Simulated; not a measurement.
# CsO: band edges against volume

Wanted: the band edges of CsO over a range of volumes.

Calculated with an electronic-structure code; DFT LDA, scalar-relativistic, plane waves, PAW.

## 1. The starting structure

It takes space group Immm (No. 71, orthorhombic). The conventional cell has a = 4.322 Å, b = 6.430 Å, c = 7.517 Å, α = 90.00°, β = 90.00°, γ = 90.00°. Cs has 6 O at 2.97 to 3.08 Å nearest. Nearest to O lie 1 O at 1.54 Å and 6 Cs at 2.97 to 3.08 Å. Farther neighbours and most contacts between anions are not listed.

## 2. The cell as tabulated

The cell keeps its given size, so that the results do not carry the functional's error in volume. The ions relax in it.

Input file input.yaml:

```yaml
crystal:
  lattice:
    - [-2.161, 3.215, 3.7585]
    - [2.161, -3.215, 3.7585]
    - [2.161, 3.215, -3.7585]
  atoms:
    - { symbol: Cs, position: [0.75, 0.75, 0.0] }
    - { symbol: Cs, position: [0.25, 0.25, 0.0] }
    - { symbol: O, position: [0.62, 0.0, 0.62] }
    - { symbol: O, position: [0.38, 0.0, 0.38] }
kpoints:
  mp_grid: { grid: [8, 8, 8] }
hamiltonian:
  xc: lda
scf:
  occupations: { method: gaussian, width: 0.02 }
output:
  forces: true
  stress: true
  eigenvalues: true
  populations: true
  write_density: true
  write_potential: true
  elf: true
  volumetric_format: npy
relax:
  adjacent_minimum: "off"
  f_tol: 0.001
  max_steps: 60
```

Launch:

```bash
dft run input.yaml --threads 4 --pin off --max-ram 8192MiB --backend cpu --events-out ev --progress --plain --runs-dir out
```

Numbers of over 12 decimals in the logs are rounded to 6 here.

The log of the run:

```text
Warning: output.stress: scf.convergence.dr2_threshold = 1e-9 eV (the default of a walk held to its f_tol) is looser than the 4e-10 eV advised for a printed stress (1e-10 eV for each atom of the cell: 4). What an SCF threshold leaves in a stress goes as its square root, and in the free energy as the threshold itself, and one threshold admits the most on a small cell: [figures from the program's tests cut] Every solve  [...]
Engine: dft, aarch64-unknown-linux-gnu
Pseudopotentials: kind: paw
Pseudopotential: Cs, paw, valence charge 9, recommended cutoff 420 eV (normal), Cs.paw
Pseudopotential: O, paw, valence charge 6, recommended cutoff 420 eV (normal), O.paw
Functional definition: SPW92
  exchange = slater_x
  correlation = pw_c
Crystal: 4 atoms, lattice volume = 104.450 Å³
Basis set: ecut = 420 eV, 2017 PW (Γ)
Bands: 19, of which v1, the nominal top of the filled ones, is band 15 counted from 1 (14 counted from 0)
Symmetry: 8 space group operations
Space group: Immm (ITA 71), of the structure as read, at distance tolerance 4.7e-5 Å
k-points: 95 of 512
Non-local potential: Cs, projectors of the file, l = 0: 3, l = 1: 2, l = 2: 2, l = 3: 2
Non-local potential: O, projectors of the file, l = 0: 2, l = 1: 2, l = 2: 1
PAW form: soft (Blöchl's): semilocal exchange-correlation on the pseudo side does not see the compensation charge
PAW frozen core: Cs, regenerated for the run's functional, and the local potential with it (the file was generated under x = pbe(κ = 0.804, μ = 0.219515), c = pbe(β = 0.066725))
PAW frozen core: O, regenerated for the run's functional, and the local potential with it (the file was generated under x = pbe(κ = 0.804, μ = 0.219515), c = pbe(β = 0.066725))
PAW one-centre angular grid: Cs, 194 points (default); XC on 64 Gauss nodes
PAW one-centre angular grid: O, 110 points (default); XC on 64 Gauss nodes
Initial density: superposition of atomic densities (neutral atoms: chi_scale 0, normalization atom), corrected by the library's trained network
Initial wavefunctions: pseudopotential atomic-orbital guess
Functional: x = slater, c = lda
SCF iter   1: F=—  HF=-12119.669540 eV  |F-HF|=—  |Δ(HF+E_count)|=         —  Δρ=1.38e-2  dr2=2.18e-1  ethr=1.77e-3  ⟨swp⟩=6.6  Hψ=10568  notcnv=0
preconditioner: auto → none  [insulator: Δε(μ)=1.268 eV  Ē_g=9.925 eV  σ=0.020 eV  W_gap=1.00  n_scr=16 (ndim 8)  ℏωp=17.8 eV  f_vac=0.085  D(μ)=0.00/eV (n_scr^D=0)  ε∞_Penn≈4.2]
SCF iter   2: F=—  HF=-12119.663414 eV  |F-HF|=—  |Δ(HF+E_count)|=   6.13e-3  Δρ=1.32e-2  dr2=1.75e-1  ethr=7.26e-4  ⟨swp⟩=3.0  Hψ=4365  notcnv=0
SCF iter   3: F=—  HF=-12119.619868 eV  |F-HF|=—  |Δ(HF+E_count)|=   4.35e-2  Δρ=1.72e-3  dr2=1.58e-3  ethr=5.84e-4  ⟨swp⟩=2.2  Hψ=3064  notcnv=0
SCF iter   4: F=—  HF=-12119.619555 eV  |F-HF|=—  |Δ(HF+E_count)|=   3.13e-4  Δρ=3.32e-4  dr2=1.15e-4  ethr=5.27e-6  ⟨swp⟩=2.1  Hψ=3766  notcnv=0
SCF iter   5: F=—  HF=-12119.619531 eV  |F-HF|=—  |Δ(HF+E_count)|=   2.41e-5  Δρ=6.46e-5  dr2=2.81e-6  ethr=3.82e-7  ⟨swp⟩=3.0  Hψ=3045  notcnv=0
SCF iter   6: F=—  HF=-12119.619530 eV  |F-HF|=—  |Δ(HF+E_count)|=   6.78e-7  Δρ=1.37e-5  dr2=2.59e-7  ethr=9.37e-9  ⟨swp⟩=2.2  Hψ=2792  notcnv=0
SCF iter   7: F=-12119.619530 eV  HF=-12119.619530 eV  |F-HF|=1.82e-12  |Δ(HF+E_count)|=   6.73e-8  Δρ=3.36e-6  dr2=4.10e-9  ethr=3.33e-10  ⟨swp⟩=8.6  Hψ=12012  notcnv=0
SCF 1 converged in 7 iterations: F = -12119.619530 eV  dr2 = 4.10e-9
  greatest PAW one-centre occupation: 0.928 electrons in one spin orbital (limit 2), on the Cs atom at site 1 (counted from 0), in its partial waves of l = 0
relax step   1: F+E_penalty+E_count = -12119.61952989 eV  Δ(F+E_penalty+E_count) = +0.000e0 eV  max|allowed force component| = 1.319e0 eV/Å  Δτ_max = 0.0000 Å  (7 SCF iters, dr2 threshold 1.00e-7 eV, accepted)
Initial density: handed on by an earlier stage of this run
Initial wavefunctions: those handed on with the density
iter 1 solved again at ethr=5.37e-4 eV; its pass at ethr=3.10e-3 eV (dr2=1.61e-1 eV) is discarded
SCF iter   1: F=—  HF=-12119.685321 eV  |F-HF|=—  |Δ(HF+E_count)|=         —  Δρ=9.67e-3  dr2=1.51e-1  ethr=5.37e-4  ⟨swp⟩=1.0  Hψ=9370  notcnv=0
preconditioner: auto → none  [insulator: Δε(μ)=1.865 eV  Ē_g=10.202 eV  σ=0.020 eV  W_gap=1.00  n_scr=16 (ndim 8)  ℏωp=17.8 eV  f_vac=0.090  D(μ)=0.00/eV (n_scr^D=0)  ε∞_Penn≈4.0]
SCF iter   2: F=—  HF=-12119.645831 eV  |F-HF|=—  |Δ(HF+E_count)|=   3.95e-2  Δρ=6.15e-3  dr2=4.42e-2  ethr=5.03e-4  ⟨swp⟩=3.1  Hψ=3546  notcnv=0
SCF iter   3: F=—  HF=-12119.636496 eV  |F-HF|=—  |Δ(HF+E_count)|=   9.34e-3  Δρ=2.89e-3  dr2=5.94e-3  ethr=1.47e-4  ⟨swp⟩=2.5  Hψ=3868  notcnv=0
SCF iter   4: F=—  HF=-12119.635161 eV  |F-HF|=—  |Δ(HF+E_count)|=   1.33e-3  Δρ=1.06e-3  dr2=4.77e-4  ethr=1.98e-5  ⟨swp⟩=2.1  Hψ=2607  notcnv=0
SCF iter   5: F=—  HF=-12119.635064 eV  |F-HF|=—  |Δ(HF+E_count)|=   9.75e-5  Δρ=1.89e-4  dr2=9.81e-6  ethr=3.33e-7  ⟨swp⟩=10.2  Hψ=17676  notcnv=0
SCF iter   6: F=-12119.635064 eV  HF=-12119.635064 eV  |F-HF|=9.09e-8  |Δ(HF+E_count)|=   3.78e-7  Δρ=3.05e-5  dr2=1.95e-7  ethr=3.27e-8  ⟨swp⟩=10.0  Hψ=14803  notcnv=0
SCF 2 converged in 6 iterations: F = -12119.635064 eV  dr2 = 1.95e-7
relax step   2: F+E_penalty+E_count = -12119.63506421 eV  Δ(F+E_penalty+E_count) = -1.553e-2 eV  max|allowed force component| = 8.503e-1 eV/Å  Δτ_max = 0.1608 Å  (6 SCF iters, dr2 threshold 1.00e-4 eV, accepted)
SCF iter   1: F=—  HF=-12119.725932 eV  |F-HF|=—  |Δ(HF+E_count)|=         —  Δρ=1.08e-2  dr2=1.15e-1  ethr=2.32e-3  ⟨swp⟩=4.2  Hψ=6452  notcnv=0
preconditioner: auto → none  [insulator: Δε(μ)=1.329 eV  Ē_g=10.156 eV  σ=0.020 eV  W_gap=1.00  n_scr=16 (ndim 8)  ℏωp=17.8 eV  f_vac=0.089  D(μ)=0.00/eV (n_scr^D=0)  ε∞_Penn≈4.1]
SCF iter   2: F=—  HF=-12119.686352 eV  |F-HF|=—  |Δ(HF+E_count)|=   3.96e-2  Δρ=5.50e-3  dr2=7.98e-3  ethr=3.83e-4  ⟨swp⟩=3.0  Hψ=3973  notcnv=0
SCF iter   3: F=—  HF=-12119.685706 eV  |F-HF|=—  |Δ(HF+E_count)|=   6.46e-4  Δρ=2.81e-3  dr2=4.20e-3  ethr=2.66e-5  ⟨swp⟩=2.4  Hψ=3417  notcnv=0
SCF iter   4: F=—  HF=-12119.685064 eV  |F-HF|=—  |Δ(HF+E_count)|=   6.43e-4  Δρ=1.63e-3  dr2=7.37e-4  ethr=1.40e-5  ⟨swp⟩=2.1  Hψ=3178  notcnv=0
SCF iter   5: F=—  HF=-12119.684988 eV  |F-HF|=—  |Δ(HF+E_count)|=   7.60e-5  Δρ=4.62e-4  dr2=4.85e-5  ethr=2.46e-6  ⟨swp⟩=2.0  Hψ=2157  notcnv=0
SCF iter   6: F=-12119.684989 eV  HF=-12119.684988 eV  |F-HF|=1.32e-7  |Δ(HF+E_count)|=   5.96e-7  Δρ=7.15e-5  dr2=7.36e-7  ethr=1.51e-7  ⟨swp⟩=11.6  Hψ=15636  notcnv=0
SCF 3 converged in 6 iterations: F = -12119.684989 eV  dr2 = 7.36e-7
  Residual-converged pass: ⟨swp⟩=1.1  Hψ=2192  notcnv=0  max |occ|·‖R‖ = 7.1e-9 eV (tolerance 1.0e-8 eV)  dr2=7.36e-7  dr2_onsite=5.70e-8  max |Δocc| = 0.0e0
  greatest PAW one-centre occupation: 0.927 electrons in one spin orbital (limit 2), on the Cs atom at site 1 (counted from 0), in its partial waves of l = 0
relax step   3: F+E_penalty+E_count = -12119.68498853 eV  Δ(F+E_penalty+E_count) = -4.992e-2 eV  max|allowed force component| = 5.323e-1 eV/Å  Δτ_max = 0.1041 Å  (6 SCF iters, dr2 threshold 4.52e-5 eV, accepted)
[...]
relax step   4: F+E_penalty+E_count = -12119.69162825 eV  Δ(F+E_penalty+E_count) = -6.640e-3 eV  max|allowed force component| = 2.631e-2 eV/Å  Δτ_max = 0.0124 Å  (5 SCF iters, dr2 threshold 1.00e-4 eV, accepted)
[...]
relax step   5: F+E_penalty+E_count = -12119.69162836 eV  Δ(F+E_penalty+E_count) = -1.070e-7 eV  max|allowed force component| = 2.507e-2 eV/Å  Δτ_max = 0.0000 Å  (5 SCF iters, accepted)
[...]
relax step   6: F+E_penalty+E_count = -12119.69164202 eV  Δ(F+E_penalty+E_count) = -1.366e-5 eV  max|allowed force component| = 1.694e-2 eV/Å  Δτ_max = 0.0041 Å  (5 SCF iters, dr2 threshold 3.93e-8 eV, accepted)
[...]
relax step   7: F+E_penalty+E_count = -12119.69166258 eV  Δ(F+E_penalty+E_count) = -2.056e-5 eV  max|allowed force component| = 7.780e-4 eV/Å  Δτ_max = 0.0019 Å  (4 SCF iters, dr2 threshold 1.31e-7 eV, accepted)
iter 1 solved again at ethr=2.61e-10 eV; its pass at ethr=3.10e-3 eV (dr2=7.82e-8 eV) is discarded
SCF iter   1: F=—  HF=-12119.691663 eV  |F-HF|=—  |Δ(HF+E_count)|=         —  Δρ=1.85e-5  dr2=7.82e-8  ethr=2.61e-10  ⟨swp⟩=1.0  Hψ=5890  notcnv=0
preconditioner: auto → none  [insulator: Δε(μ)=1.507 eV  Ē_g=10.177 eV  σ=0.020 eV  W_gap=1.00  n_scr=16 (ndim 8)  ℏωp=17.8 eV  f_vac=0.086  D(μ)=0.00/eV (n_scr^D=0)  ε∞_Penn≈4.1]
SCF iter   2: F=—  HF=-12119.691663 eV  |F-HF|=—  |Δ(HF+E_count)|=   8.38e-9  Δρ=8.83e-6  dr2=2.13e-8  ethr=2.61e-10  ⟨swp⟩=2.2  Hψ=2324  notcnv=0
SCF iter   3: F=—  HF=-12119.691663 eV  |F-HF|=—  |Δ(HF+E_count)|=   1.19e-9  Δρ=5.13e-6  dr2=1.69e-8  ethr=7.09e-11  ⟨swp⟩=2.4  Hψ=3009  notcnv=0
SCF iter   4: F=-12119.691663 eV  HF=-12119.691663 eV  |F-HF|=9.09e-12  |Δ(HF+E_count)|=   3.27e-9  Δρ=6.26e-7  dr2=8.38e-11  ethr=3.33e-12  ⟨swp⟩=5.0  Hψ=10038  notcnv=0
SCF 8 converged in 4 iterations: F = -12119.691663 eV  dr2 = 8.38e-11
relax step   8: F+E_penalty+E_count = -12119.69166259 eV  Δ(F+E_penalty+E_count) = -1.024e-8 eV  max|allowed force component| = 7.073e-4 eV/Å  Δτ_max = 0.0000 Å  (4 SCF iters, accepted)
SCF converged after 4 iterations
Free energy (F): -12119.691663 eV
Harris-Foulkes:  -12119.691663 eV  (|F-HF|=9.09e-12)
Internal energy: -12119.691663 eV  (E = F + TS)
E sigma→0 (E₀):  -12119.691663 eV
Fermi energy:    7.291732 eV
--- Per-component energies (eV) ---
  E_band       = -94.288233
  E_kinetic    = 632.431304
  E_local      = -1450.809191  (includes V_loc(G=0)·N_el)
  E_nonlocal   = 165.299235
  E_hartree    = 559.051053
  E_xc         = -492.049430
  E_vxc        = -441.587789  (∫ρ·V_xc dr)
  E_paw        = -10098.238173  (= ΣΔE_a)
  E_vpaw       = -117.728525  (= ΣTr[D̂ρ^β])
  E_aug_tail   = 0.004828  (compensation charges beyond the density's cutoff)
  E_ewald      = -1436.116245
  E_core_change = 0.734955  (= ΣΔE_core)
  E_smearing   = -0.000000  (= −TS)
  E_closure    = -0.000000  (closes the sum)
  Σ components = -12119.691663   (vs F -12119.691663, Δ=0.00e0)
--- Forces (eV/Å), atoms counted from 1 ---
  atom   1  Cs     0.00000000     0.00000000     0.00005333
  atom   2  Cs     0.00000000     0.00000000    -0.00005333
  atom   3  O      0.00000000     0.00070733     0.00000000
  atom   4  O      0.00000000    -0.00070733     0.00000000
  max |Σ_I F_I| component: 0.00e0 eV/Å
--- Stress (GPa, compression-positive) ---
       -2.338661       0.000000       0.000000
        0.000000      -2.327032       0.000000
        0.000000       0.000000      -2.454790
  P = ⅓ Tr σ = -2.3735 GPa (-23.735 kbar)
--- Band table (eV; the first three rows and the last of 95) ---
  k-point 0: bands = [... 11 lower, 2.4075, 2.4082, 5.7748, 6.5382, 8.0946, 8.6428, 9.2361, 10.5599]
  k-point 1: bands = [... 11 lower, 2.4241, 2.5219, 5.7841, 6.4516, 8.2717, 9.0305, 9.4850, 10.7691]
  k-point 2: bands = [... 11 lower, 2.5124, 2.7310, 5.8006, 6.2045, 8.6386, 9.5940, 10.1682, 10.6879]
  k-point 94: bands = [... 11 lower, 2.2099, 2.7134, 5.9093, 6.0537, 8.3552, 9.9795, 10.1911, 10.4080]
--- Relaxed structure (8 steps of the walk, 8 accepted, 0 SCFs on fresh bases) ---
  F+E_penalty+E_count = -12119.69166259 eV   max|allowed force component| = 7.073e-4 eV/Å
  atoms:
    - { symbol: Cs, position: [0.740862, 0.740862, 0.0] }
    - { symbol: Cs, position: [0.259138, 0.259138, 0.0] }
    - { symbol: O, position: [0.614075, 5.192400985696177e-19, 0.614075] }
    - { symbol: O, position: [0.385925, 5.192400985696177e-19, 0.385925] }
--- Löwdin populations: 4 sites ---
  site symbol       q [e]
     0     Cs      8.1071
     1     Cs      8.1071
     2      O      6.6913
     3      O      6.6913
  spilling = 0.013442 (of n_electrons = 30.000000)
```

It took 21 s on 4 threads of Arm Neoverse V2, shared host; peak memory 0.5 GiB.

The steps of the relaxation:

```
step  energy less that of the first step (eV)  largest force component (eV/Å)
   1                                   0.0000                          1.3189
   2                                  -0.0155                          0.8503
   3                                  -0.0655                          0.5323
   4                                  -0.0721                          0.0263
   5                                  -0.0721                          0.0251
   6                                  -0.0721                          0.0169
   7                                  -0.0721                          0.0008
   8                                  -0.0721                          0.0007
```

The run keeps the 8 symmetry operations that it works with, so distortions that break them were not tested.

The atoms that moved most (Å):

| atom | dx | dy | dz | length |
| --- | --- | --- | --- | --- |
| Cs1 | 0.000 | 0.000 | -0.069 | 0.069 |
| Cs2 | 0.000 | 0.000 | 0.069 | 0.069 |
| O3 | 0.000 | -0.038 | 0.000 | 0.038 |
| O4 | 0.000 | 0.038 | 0.000 | 0.038 |

The relaxed structure:

```xyz
4
Lattice="-2.1610 3.2150 3.7585 2.1610 -3.2150 3.7585 2.1610 3.2150 -3.7585" Properties=species:S:1:pos:R:3 pbc="T T T"
Cs    0.0000    0.0000    5.5691
Cs    0.0000    0.0000    1.9479
O     0.0000    3.9485    0.0000
O     0.0000    2.4815    0.0000
```

Numbers from this step:

```
free energy                         : -12119.6917 eV
pressure                            : -2.373 GPa
energy per atom                     : -3029.9229 eV
volume per atom                     : 26.11 Å³
VBM k                               : 0, 0, 0
CBM k                               : 0.125, -0.125, 0.125
gap on the ground-state mesh        : 1.507 eV
direct gap on the ground-state mesh : 1.556 eV
```

Electrostatic potential energy in the bc plane of the conventional cell at fractional x = 0.000, with atoms of Cs and O within 0.2 Å of it. With pseudopotentials it is smooth inside the atoms' cores, unlike the true potential.

Ten even steps from '0' (-29 eV) to '9' (11 eV), each cell a mean:
```
899995001400189998
788999547854799987
457899999999999864
224799999999998632
322689999999998423
322689999999997423
223789999999998522
236899999999998743
678999999999999876
889999999999999998
899999999999999999
888999999999999988
457899999999999865
224799999999998632
323689999999998423
322689999999997423
223799999999998522
235899999999999742
668999989988999876
889997214721499988
999993000200079999
```
Columns run along b (6.4 Å; values clipped at the 3rd and 97th percentile), rows up along c (7.5 Å), edges of the conventional cell, whose origin can differ from the input's. Atoms in or near the plane, at fractional coordinates: Cs at (0.00, 0.74), Cs at (0.00, 0.26), O at (0.61, 0.00), O at (0.39, 0.00).

Valence density in the bc plane of the conventional cell at fractional x = 0.000, with atoms of Cs and O within 0.2 Å of it. It is the smooth field of the valence electrons, not physical close to the nuclei.

Ten steps, logarithmic in the rise over the least value, from '_' (0.0 e/Å³) to '@' (6.7 e/Å³), each cell a mean:
```
........--**@@@@##**%%@@%%==::......
--::::..::==**##++++**##++--....::--
++==--::..::--==--::--==--::::--==++
****++--....................::==++**
==++++==::..______________..--++**==
::++**==::________________..--++**==
++**++--..________________..::==**++
++++==::..__________________..--++++
==--::..____________________..::--==
::....________________________....::
......__________________________....
--::....______________________..::::
++==--::____________________..::==++
****++--..__________________::==++**
==++++==::________________..--++**++
..++**==::________________..--++**==
++**++--::......____........::==**++
**++==::..::::::::..::::::..::--++++
====::..::--++++==--==++==::..::--==
::::....--++%%%%****##%%##==::....::
..____..--**@@@@%%##@@@@%%++::____..
```
Columns run along b (6.4 Å), rows up along c (7.5 Å), edges of the conventional cell, whose origin can differ from the input's. Atoms in or near the plane, at fractional coordinates: Cs at (0.00, 0.74), Cs at (0.00, 0.26), O at (0.61, 0.00), O at (0.39, 0.00).

ELF in the bc plane of the conventional cell at fractional x = 0.000, with atoms of Cs and O within 0.2 Å of it. It is the smooth field of the valence electrons, not physical close to the nuclei.

Ten even steps from '0' (0.00) to '9' (0.87), each cell a mean:
```
210048866667861012
763027995489951157
997214773158621589
799611321013213898
169830000000016983
059940000000027981
589840000000016996
999620000000014899
875200000000001478
221000000000000012
000000000000000000
542100000000000245
997410000000002689
899730000000015998
269940000000027983
049940000000017971
479720110001115995
998412541135412799
985126984279831379
541038986579961024
000047656755862000
```
Columns run along b (6.4 Å), rows up along c (7.5 Å), edges of the conventional cell, whose origin can differ from the input's. Atoms in or near the plane, at fractional coordinates: Cs at (0.00, 0.74), Cs at (0.00, 0.26), O at (0.61, 0.00), O at (0.39, 0.00).

## 3. Another volume, V/V0 1.06

Only what the input leaves free is relaxed, among it some of the cell's degrees of freedom.

The next volume of the series.

The cell differs from the one that the last finished run ended in (a 5.397 → 5.503 Å, b 5.397 → 5.503 Å, c 5.397 → 5.503 Å).

Input file input.yaml:

```yaml
crystal:
  lattice:
    - [-2.2033833093, 3.2780552241, 3.8322147931]
    - [2.2033833093, -3.2780552241, 3.8322147931]
    - [2.2033833093, 3.2780552241, -3.8322147931]
  atoms:
    - { symbol: Cs, position: [0.7408617695, 0.7408617695, 0.0] }
    - { symbol: Cs, position: [0.2591382305, 0.2591382305, 0.0] }
    - { symbol: O, position: [0.6140747866, 0.0, 0.6140747866] }
    - { symbol: O, position: [0.3859252134, 0.0, 0.3859252134] }
kpoints:
  mp_grid: { grid: [8, 8, 8] }
hamiltonian:
  xc: lda
scf:
  occupations: { method: gaussian, width: 0.02 }
output:
  forces: true
  stress: true
  eigenvalues: true
relax:
  adjacent_minimum: "off"
  f_tol: 0.001
  max_steps: 60
  cell: { stress_tol: 0.02, fix: [volume] }
```

The log of the run:

```text
[...]
Crystal: 4 atoms, lattice volume = 110.717 Å³
Basis set: ecut = 420 eV, 2157 PW (Γ)
Bands: 19, of which v1, the nominal top of the filled ones, is band 15 counted from 1 (14 counted from 0)
Symmetry: 8 space group operations
[...]
k-points: 95 of 512
[...]
cell:  # Å, volume = 110.7175 Å³
    - [-2.175911, 3.320564, 3.830921]
    - [2.175911, -3.320564, 3.830921]
    - [2.175911, 3.320564, -3.830921]
  atoms:
    - { symbol: Cs, position: [0.735529, 0.735529, 1.3773659783299194e-18] }
    - { symbol: Cs, position: [0.264471, 0.264471, -2.4712533107896665e-19] }
    - { symbol: O, position: [0.610611, 0, 0.610611] }
    - { symbol: O, position: [0.389389, 0, 0.389389] }
[key lines of the parts left out:]
SCF converged after 5 iterations
Free energy (F): -12119.584196 eV
Fermi energy:    6.716703 eV
P = ⅓ Tr σ = -3.0208 GPa (-30.208 kbar)
```

The job ended after 27 s (4 threads; peak memory 0.51 GiB; 1.7 min of CPU time).

The steps of the relaxation:

| step | energy less that of the first step (eV) | largest force component (eV/Å) | pressure (GPa) | volume (Å³) |
| --- | --- | --- | --- | --- |
| 1 | 0.0000 | 0.5182 | -3.85 | 110.72 |
| 2 | -0.0015 | 0.3348 | -2.88 | 110.72 |
| 3 | -0.0155 | 0.0961 | -3.18 | 110.72 |
| 4 | -0.0165 | 0.0081 | -3.08 | 110.72 |
| 5 | -0.0169 | 0.0014 | -3.01 | 110.72 |
| 6 | -0.0169 | 0.0006 | -3.00 | 110.72 |
| 7* | -0.0159 | 0.0018 | -3.02 | 110.72 |
| 8 | -0.0158 | 0.0002 | -3.02 | 110.72 |
| 9* | -0.0161 | 0.0002 | -3.02 | 110.72 |

Relaxation steps marked * repeat the geometry before them on a plane-wave basis chosen anew for their cell, so energy and pressure can jump there.

Forces are held to the 8 operations that the run works with; a distortion that breaks them can't arise in this run.

```
conventional cell, symmetrised  before  after  change
                         a (Å)   4.407  4.352  -1.2 %
                         b (Å)   6.556  6.641  +1.3 %
                         c (Å)   7.664  7.662  -0.0 %
              volume (Å³/atom)   27.68  27.68  +0.0 %
```

The atoms that moved most (Å, as changes of fractional coordinates times the final cell):

```csv
atom,dx,dy,dz,length
Cs1,0.000,0.000,-0.041,0.041
Cs2,0.000,0.000,0.041,0.041
O4,0.000,0.023,0.000,0.023
O3,0.000,-0.023,0.000,0.023
```

Final coordinates:

```cif
data_structure
_symmetry_space_group_name_H-M 'P 1'
_symmetry_Int_Tables_number 1
_cell_length_a 5.5169
_cell_length_b 5.5169
_cell_length_c 5.5169
_cell_angle_alpha 133.542
_cell_angle_beta 105.990
_cell_angle_gamma 92.042
_cell_volume 110.72
loop_
_atom_site_label
_atom_site_type_symbol
_atom_site_fract_x
_atom_site_fract_y
_atom_site_fract_z
_atom_site_occupancy
Cs1 Cs 0.73553 0.73553 0.00000 1
Cs2 Cs 0.26447 0.26447 0.00000 1
O3 O 0.61061 0.00000 0.61061 1
O4 O 0.38939 0.00000 0.38939 1
```

The relaxation ends with a largest force component of 2.2e-4 eV/Å.

(Continued in part 2 of 4.)

[Launcher and loader lines and one remark on files are left out of these logs.]

[Logs are printed without paths, hosts, clocks, repeated set-up lines and the standing remarks that a program may print on its own settings, such as how far it seeks lower states.]

[Hosts, paths, dates, database ids (printed as entryN), source tags and the programs' standing remarks are cut or masked in the printed files.]
